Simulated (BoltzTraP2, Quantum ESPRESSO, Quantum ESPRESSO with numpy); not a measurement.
## AlP: electron mobility, acoustic against temperature, fitted and tested on a withheld row

The database entry behind the starting cell differs from later determinations by our own check (0.1 to 0.3 % short, probably kX units), so it need not match the best structure at ambient conditions.

System: AlP, 1 Al and 1 P in the cell, space group F-43m. Cell as run: a = 3.854, b = 3.854, c = 3.854 Å, angles 60.0, 60.0, 60.0°, 2 atoms. From the study “AlP: polar coupling, polarons and model mobilities”.

Method: DFT LDA, scalar-relativistic, plane waves, GBRV ultrasoft pseudopotentials (Quantum ESPRESSO 7.5). Settings shared by all rows: cutoff 40 Ry, fixed occupations. The relaxation-time mobilities include in-scattering, computed again from the inputs after a first pass without it. The continuum model cannot tell whether a carrier traps itself on a few atoms, as holes do in many halides and oxides. Two models stand side by side: the polaron model dresses the carrier and counts polar modes alone, while the relaxation-time model keeps the bare mass and adds acoustic and impurity scattering, so their mobilities need not agree. Hellwarth's formula also reads low where kT is well under the phonon energy, by about 3kT/2ħω. These are closed-form models on parabolic, isotropic bands, good for trends.

Models at n = N_ionised = 1e16 cm^-3; no intervalley or optical deformation scattering.

The table, with one value held back:

```tsv
temperature (K)	electron mobility, acoustic (cm²/Vs)
100	23600
150	12800
200	8330
300	4540
400	2950
500	2110
700	?
```

**Question.** Choose a law, fit it, and give the withheld electron mobility, acoustic (temperature = 700 K).

**Law.** Phonon-limited mobilities often follow a power of the temperature over a limited range, a straight line of ln μ against ln T. Only rows from 200 K up are used. In symbols, ln μ = c0 + c1 ln T, with electron mobility, acoustic in cm²/Vs.

**Fit.** Least squares on 4 rows: the means are 5.80205 for ln T and 8.27308 for ln μ; the sums about the means are Sxx = 0.469506 and Sxy = -0.703535. So c1 = Sxy/Sxx = -1.4985 and c0 = 8.27308 − c1 × 5.80205 = 16.967.

```tsv
temperature (K)	ln T	ln μ	computed	fit	computed − fit
200	5.2983	9.0276	8330	8329.0	1.0
300	5.7038	8.4207	4540	4536.2	3.8
400	5.9915	7.9896	2950	2947.6	2.4
500	6.2146	7.6544	2110	2110.0	0.0
```

The exponent is c1 = -1.5, so μ goes as T^-1.5 over this range. This recovers the T^(−3/2) law that the deformation-potential formula has built in.

**Prediction.** At temperature = 700 K, ln T = 6.5511, the fit gives ln μ = 7.1502, so the law predicts 1274.3 cm²/Vs. The computed value is 1270 cm²/Vs, 4.3 below the prediction. The row lies beyond the fitted rows, so this is an extrapolation.

Measured cost of this study's runs, whether or not they are used above (LDA, AlP, 2 atoms), on shared hosts:

| program | run | k-mesh | cutoff | dense mesh | hardware | runs | wall time |
| --- | --- | --- | --- | --- | --- | --- | --- |
| Quantum ESPRESSO's pw.x | SCF | 6×6×6 | 40 Ry | – | 4 MPI ranks of Arm Neoverse V2 | 5 | 1.4 to 2.3 s each |
| Quantum ESPRESSO's pw.x | SCF | 8×8×8 | 40 Ry | – | 4 MPI ranks of Arm Neoverse V2 | 1 | 2.3 s |
| Quantum ESPRESSO's pw.x | states at fixed density | 20×20×20 | 40 Ry | 20×20×20 | 4 MPI ranks of Arm Neoverse V2 | 1 | 22 s |
| Quantum ESPRESSO's pw.x | bands at fixed density | – | 40 Ry | – | 4 MPI ranks of Arm Neoverse V2 | 8 | 1.1 to 7.8 s each |
| BoltzTraP2 | BoltzTraP2 interpolation and integration | – | – | 20×20×20 | 4 threads of Arm Neoverse V2 | 1 | 5.1 s |
| Quantum ESPRESSO's pw.x | relaxation of atoms | 6×6×6 | 40 Ry | – | 4 MPI ranks of Arm Neoverse V2 | 2 | 5.1 to 5.5 s each |
| Quantum ESPRESSO's ph.x | phonons by linear response | 8×8×8 | 40 Ry | – | 4 MPI ranks of Arm Neoverse V2 | 1 | 18 s |
| Quantum ESPRESSO's dynmat.x | zone-centre modes, IR and Raman | 8×8×8 | 40 Ry | – | 1 thread of Arm Neoverse V2 | 2 | 0.47 s each |

Each time is that of one step. Some steps read the files of earlier runs, which need not all be listed here.

[Launcher and loader lines and one remark on files are left out of these logs.]

[Logs are printed without paths, hosts, clocks, repeated set-up lines and the standing remarks that a program may print on its own settings, such as how far it seeks lower states.]

[Hosts, paths, dates, database ids (printed as entryN), source tags and the programs' standing remarks are cut or masked in the printed files.]
